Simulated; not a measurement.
# Si2W (I4/mmm): optical mode 2 A2u against strain, fitted and tested on a withheld row

System: Si2W (I4/mmm), 2 Si and 1 W in the cell. From the study “Si2W (I4/mmm) under biaxial strain in the (001) plane, that of a and b”.

Method: DFT PBEsol, scalar-relativistic, plane waves, PAW; PAW set soft_1. Settings shared by all rows: cutoff 420 eV. These are harmonic frequencies at zero temperature: anharmonic shifts, linewidths and thermal expansion are left out. Spin-orbit coupling is left out, which can matter for the heavy elements here. The PAW files were made for PBE; the program adapts parts of them to the functional of the run, but their partial waves stay those of PBE, an approximation that was not tested in this session. Only the zone centre was solved, so an instability at another wavevector cannot show here.

Optical modes are counted from below at rest and tracked from member to member by their patterns, and modes that stay within 0.3 cm⁻¹ of each other stand once; labels, where given, are those at rest; the edges not held and the atoms are relaxed in each cell; all runs use 20×20×20 k points and Methfessel-Paxton smearing of 0.2 eV.

The table, with one value held back:

| strain (%) | optical mode 2 A2u (cm⁻¹) |
| --- | --- |
| -4 | 314.78 |
| -3 | 312.90 |
| -2 | 310.63 |
| -1 | 308.11 |
| 0 | ? |
| 1 | 302.69 |
| 2 | 299.91 |
| 3 | 297.14 |
| 4 | 294.40 |

Q: Fit the rows given and predict the optical mode 2 A2u at strain = 0 %.

**Law.** A mode that keeps its pattern shifts smoothly with strain, linearly at first; a cubic holds the slope and its change. In symbols, ω = c0 + c1 x + c2 x² + c3 x³, x in %, with optical mode 2 A2u in cm⁻¹.

**Fit.** Least squares on 8 rows gives c0 = 305.477, c1 = -2.7248, c2 = -0.054264 and c3 = 0.011061.

| strain (%) | computed | fit | computed − fit |
| --- | --- | --- | --- |
| -4 | 314.78 | 314.800 | -0.020 |
| -3 | 312.90 | 312.864 | 0.036 |
| -2 | 310.63 | 310.621 | 0.009 |
| -1 | 308.11 | 308.136 | -0.026 |
| 1 | 302.69 | 302.709 | -0.019 |
| 2 | 299.91 | 299.899 | 0.011 |
| 3 | 297.14 | 297.113 | 0.027 |
| 4 | 294.40 | 294.417 | -0.017 |

At zero strain the mode shifts by -2.72 cm⁻¹, or -0.892 %, for each percent of strain.

**Prediction.** At strain = 0 % the law predicts 305.477 cm⁻¹. The computed value is 305.43 cm⁻¹, 0.047 below the prediction (under 0.1 % of it). The row lies between fitted rows, so this is an interpolation. The miss is 2.1 times the rms residual of the fit, 0.022.

Wall times in the study that this comes from, which may hold more runs than are used here (PBEsol, Si2W, 3 atoms, cutoff 420 eV), all on 4 threads of Arm Neoverse V1, shared host:

| run | k-mesh | runs | wall time |
| --- | --- | --- | --- |
| cell relaxation | 18×18×18 | 1 | 23 s |
| cell relaxation | 20×20×20 | 9 | 25 to 40 s each |
| DFPT phonons | 20×20×20 | 9 | 95 s to 1.8 min each |

[Hosts, paths, dates, database ids (printed as entryN), source tags and the programs' standing remarks are cut or masked in the printed files.]
